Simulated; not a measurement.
# SnO2 (P4_2/mnm): V_O, q = +1

Wanted: the geometry of V_O at charge +1 in SnO2 (P4_2/mnm), and the states that it brings. We take a cell of 216 host atoms with 1 O taken out.

Program: an electronic-structure code. Level of theory: plane-wave PAW DFT, PBEsol; relaxation and single points of a defect supercell at fixed charge in a uniform background. Results are calculated unless marked as measured.

This is a report of a sequence of runs, with most program output left out.

## Step 1: The starting structure

The cell holds 215 atoms: 72 Sn and 143 O. Cell: a = 17.246 Å, b = 17.246 Å, c = 13.485 Å, α = 54.1°, β = 54.1°, γ = 71.8°. It derives from SnO2 (space group P4_2/mnm). Nearest the centre at fractional (0.500, 0.500, 0.597): Sn112 at 2.07 Å, Sn109 at 2.07 Å, Sn98 at 2.07 Å, O106 at 2.61 Å, O44 at 2.92 Å, O90 at 2.92 Å, O113 at 2.92 Å, O115 at 2.92 Å. The cell carries charge +1.

Known beforehand: the electronic dielectric constant, (4.60, 4.60, 4.91), and the static one, (13.48, 13.48, 10.42), computed on the host (DFPT, PBEsol).

The cell's shortest repeat is 13.5 Å.

The total moment is held at 1 μB.

## Step 2: Geometry, PBEsol

Random displacements of about 0.04 Å break the site symmetry at the start, so that the relaxation can reach a distorted minimum if there is one. Forces are taken at the zone centre alone. The cell holds 1 electron fewer than the neutral one, with a uniform background that keeps it neutral on the whole. The electron count is odd, so at least one spin is unpaired; this run locks the moment at 1 μB.

qp1_M1.relax/input.yaml

```yaml
crystal:
  lattice:
    - [0.0, 4.76781182, 3.21190266]
    - [4.76781182, 0.0, 3.21190266]
    - [4.76781182, 4.76781182, 0.0]
  atoms:
    - { symbol: Sn, position: [0.25, 0.25, 0.25] }
    - { symbol: Sn, position: [0.75, 0.75, 0.75] }
    - { symbol: Sn, position: [0.0, 0.0, 0.0] }
    - { symbol: Sn, position: [0.5, 0.5, 0.5] }
    - { symbol: O, position: [0.056272, 0.443728, 0.75] }
    - { symbol: O, position: [0.556272, 0.943728, 0.25] }
    - { symbol: O, position: [0.443728, 0.056272, 0.75] }
    - { symbol: O, position: [0.943728, 0.556272, 0.25] }
    - { symbol: O, position: [0.0, 0.0, 0.306272] }
    - { symbol: O, position: [0.5, 0.5, 0.806272] }
    - { symbol: O, position: [0.0, 0.0, 0.693728] }
    - { symbol: O, position: [0.5, 0.5, 0.193728] }
  supercell: [3, 3, 2]
  defects: [{ vacancy: 119 }]
total_charge: 1
basis:
  ecutwfc: 420
  xc_grid: 2
hamiltonian:
  xc: pbesol
  pseudopotentials: { kind: paw, paw: { folder: soft_1 }, xc_functional: pbe }
kpoints:
  mp_grid: { grid: [1, 1, 1] }
magnetization:
  spin_polarized: true
  initial_magnetization: 1
  spin_locking: { lock_magnetization: hard }
scf:
  occupations: { method: fixed }
  max_iter: 60
output:
  forces: true
  charged_corrections:
    epsilon: [4.6, 4.6, 4.91]
    static_epsilon: [13.48, 13.48, 10.42]
    defect_position: [0.5, 0.5, 0.596864]
relax:
  f_tol: 0.02
  max_steps: 60
  random_displacement: { amplitude: 0.04, seed: 6177 }
checkpoint:
  write: "../qp1_M1.relax.run"
  compress: false
  write_wavefunctions: true
  write_every: 100000
```

Run with:

```sh
$ dft run input.yaml --threads 32 --pin off --max-ram 84787MiB --backend cuda --events-out ev --progress --plain --runs-dir out --max-vram 78GiB
```

It took 16 s on 1 × NVIDIA GB200 with 32 threads of Arm Neoverse V2, shared host; peak memory 4.4 GiB; 55 s of CPU time.

Step by step:

```
step  energy less that of the first step (eV)  largest force component (eV/Å)
   1                                   0.0000                          1.8744
   2                                  -3.0755                          0.7017
   3                                  -3.7617                          0.1517
   4                                  -3.7836                          0.0428
   5                                  -3.7845                          0.0094
```

The atoms that moved most (Å, from the sites as typed, ahead of the random displacement, the mean shift of all atoms taken out):

```
 atom      dx      dy      dz  length
Sn109  -0.107  -0.107  -0.155   0.217
 Sn98  -0.107  -0.107   0.154   0.216
Sn112   0.148   0.148   0.001   0.209
 O106   0.095   0.094   0.000   0.134
 O113  -0.095  -0.064   0.051   0.126
 O117  -0.036  -0.037  -0.115   0.126
 O115  -0.064  -0.095   0.051   0.125
 O200  -0.037  -0.037   0.114   0.125
```

The largest force component ends at 0.0094 eV/Å, within the tolerance of 0.02 eV/Å. The energy fell by 3.78 eV, counted from the randomly displaced start.

Neighbours of the ideal centre at the end:

```
 atom  distance (Å)
Sn112         2.273
 Sn98         2.285
Sn109         2.287
 O106         2.480
 O113         2.805
 O114         2.806
 O115         2.808
 O116         2.809
  O44         2.852
 O126         2.852
 O172         2.855
  O90         2.855
```

## Step 3: Single point

qp1_M1.gamma/input.yaml

```yaml
crystal:
  checkpoint: "../qp1_M1.relax.run"
  host: checkpoint
total_charge: 1
basis:
  ecutwfc: 420
  xc_grid: 2
hamiltonian:
  xc: pbesol
  pseudopotentials: { kind: paw, paw: { folder: soft_1 }, xc_functional: pbe }
kpoints:
  mp_grid: { grid: [1, 1, 1] }
magnetization:
  spin_polarized: true
  initial_magnetization: 1
  spin_locking: { lock_magnetization: hard }
scf:
  occupations: { method: fixed }
  max_iter: 60
output:
  forces: true
  charged_corrections:
    epsilon: [4.6, 4.6, 4.91]
    static_epsilon: [13.48, 13.48, 10.42]
    defect_position: [0.5, 0.5, 0.596864]
  eigenvalues: true
checkpoint:
  read: "../qp1_M1.relax.run"
  write: "../qp1_M1.gamma.run"
  compress: false
  write_wavefunctions: false
  write_every: 100000
```

It took 4 s on 1 × NVIDIA GB200 with 32 threads; peak memory 2.8 GiB.

The largest moments in the atoms' spheres: O106 0.01, Sn98 0.01, Sn109 0.01, Sn112 0.00, Sn100 0.00, O202 0.00 μB.

## Step 4: Single point

The energy is taken again at one point at (¼, ¼, ¼), on the same structure. This run also reports how far each state near the gap is spread, and the spin density at the nuclei.

The sampling is now one point at (¼, ¼, ¼).

qp1_M1.quarter/input.yaml, as its differences from qp1_M1.gamma/input.yaml of step 3:

```diff
@@ -11,3 +11,3 @@
 kpoints:
-  mp_grid: { grid: [1, 1, 1] }
+  mp_grid: { grid: [1, 1, 1], shift: [0.25, 0.25, 0.25] }
 magnetization:
@@ -26,5 +26,7 @@
   eigenvalues: true
+  eigenstates: { localisation: true }
+  efg: {}
 checkpoint:
   read: "../qp1_M1.relax.run"
-  write: "../qp1_M1.gamma.run"
+  write: "../qp1_M1.quarter.run"
   compress: false
```

Wall time 18 s (1 × NVIDIA GB200 with 32 threads); peak memory 3.6 GiB.

Under PBEsol at one point at (¼, ¼, ¼) the largest force component on this structure is 0.06 eV/Å.

States next to the filling edge at the first k-point, on the run's own zero (eigenstates.tsv). The participation number counts the atoms that a state is spread over, of 215; bands count from 0.

```
spin  band  energy (eV)  occupation  participation  largest share on  share
down   926        8.709        1.00           81.5                O9   0.03
down   927        8.759        1.00           96.7               O60   0.02
down   928        8.773        1.00           87.9               O22   0.03
down   929        8.812        1.00           98.9               O47   0.01
down   930        8.829        1.00          115.5              O209   0.02
down   931        9.074        1.00          124.4                O9   0.01
down   932       10.163        0.00          152.8             Sn109   0.03
down   933       11.269        0.00           48.7             Sn109   0.07
down   934       11.749        0.00          117.8             Sn112   0.04
down   935       12.101        0.00          165.1             Sn134   0.01
down   936       12.115        0.00           88.2              Sn98   0.05
  up   927        8.755        1.00           96.6               O60   0.02
  up   928        8.769        1.00           87.8               O22   0.03
  up   929        8.808        1.00           98.8               O60   0.01
  up   930        8.825        1.00          115.2              O209   0.02
  up   931        9.070        1.00          124.2                O9   0.01
  up   932       10.129        1.00          136.4             Sn109   0.03
  up   933       11.187        0.00           43.2             Sn109   0.08
  up   934       11.714        0.00          125.9             Sn112   0.04
  up   935       12.087        0.00           84.4              Sn98   0.06
  up   936       12.093        0.00          165.1             Sn182   0.01
  up   937       12.312        0.00           63.4             Sn112   0.08
```

Under PBEsol at one point at (¼, ¼, ¼), the highest filled state is spin up, spread over 136 of 215 atoms, and the lowest empty one, 0.03 eV above it, is spin down, spread over 153 of 215 atoms.

The largest moments in the atoms' spheres: O106 0.01, Sn109 0.01, Sn98 0.01, O116 0.01, O114 0.01, O202 0.01 μB.

Isotropic hyperfine couplings from the contact spin densities (Fermi contact term with core polarisation, no dipolar part), the largest:

```
 atom  isotope  distance from the centre (Å)  contact spin density (e/Å³)  A (MHz)
Sn109    119Sn                          2.29                         4.66  -1158.0
 Sn98    119Sn                          2.29                         4.62  -1146.4
Sn112    119Sn                          2.27                         3.33   -827.5
Sn100    119Sn                          4.66                         2.54   -631.9
 Sn99    119Sn                          3.80                         2.09   -519.3
Sn123    119Sn                          4.84                         2.04   -506.1
Sn171    119Sn                          4.84                         2.04   -506.0
 Sn40    119Sn                          4.84                         2.03   -503.7
 Sn88    119Sn                          4.84                         2.03   -503.5
Sn206    119Sn                          3.80                         2.00   -496.8
```

From the caveats of place-levels on the PBEsol run of this state at one point at (¼, ¼, ¼), each cut to its opening words:

- charge +1 (1 μB): how wide its charge is, is not read beside other atoms or cores, and a band state would take no correction

## Step 5: Results

* charge: +1
* total moment: 1.00 μB, locked in the input
* energy gained in the first finished relaxation of this state as set up: 3.78 eV, from the randomly displaced start
* largest displacement from the ideal sites: 0.22 Å
* atoms nearest to the centre: Sn 2.27, Sn 2.29, Sn 2.29, O 2.48, O 2.81, O 2.81, O 2.81, O 2.81, O 2.85, O 2.85, O 2.86, O 2.86 Å
* largest moment in an atom's sphere: 0.01 μB on O106, 2.5 Å from the centre
* highest filled state at the first k-point: spin up, spread over 136 of 215 atoms
* lowest empty state at the first k-point: 0.03 eV above it, spin down, spread over 153 of 215 atoms
* largest moment in an atom's sphere: 0.01 μB on O106, 2.5 Å from the centre

In words: At charge +1 the cell relaxes by 3.78 eV from its start (a figure that depends in part on that start) in its first finished relaxation; after the last one (PBEsol) atoms stand up to 0.22 Å from the ideal sites; at the first k-point the highest filled state is spread over 136 of 215 atoms and the lowest empty one lies 0.03 eV above it. place-levels (PBEsol) holds charge +1 at 1 μB, and puts (+1/0) at 0.91 eV above the valence top, with a gap of 0.92 eV. The energy fell by 3.784 eV from the randomly displaced start; against the sites as typed, Sn109 ends farthest off, by 0.22 Å, once the mean shift is taken out. Under PBEsol the spin or a carrier reads as spread out; as far as it is, those hyperfine couplings shrink as the cell grows and aren't those of a centre alone. Keep in mind: one k-point off the zone centre stands for the whole zone; PBEsol makes the gap too small and tends to spread out bound carriers; spin–orbit coupling, which can matter with heavy atoms, is left out.

[Logs are printed without paths, hosts, clocks, repeated set-up lines and the standing remarks that a program may print on its own settings, such as how far it seeks lower states.]

[Hosts, paths, dates, database ids (printed as entryN), source tags and the programs' standing remarks are cut or masked in the printed files.]

[A defect's name tells the site on which it was built; relaxed atoms can leave that site.]

[For some hosts the program warned that the k-mesh of the response run may be too coarse for force constants and the static dielectric constant; such warnings are not shown here.]
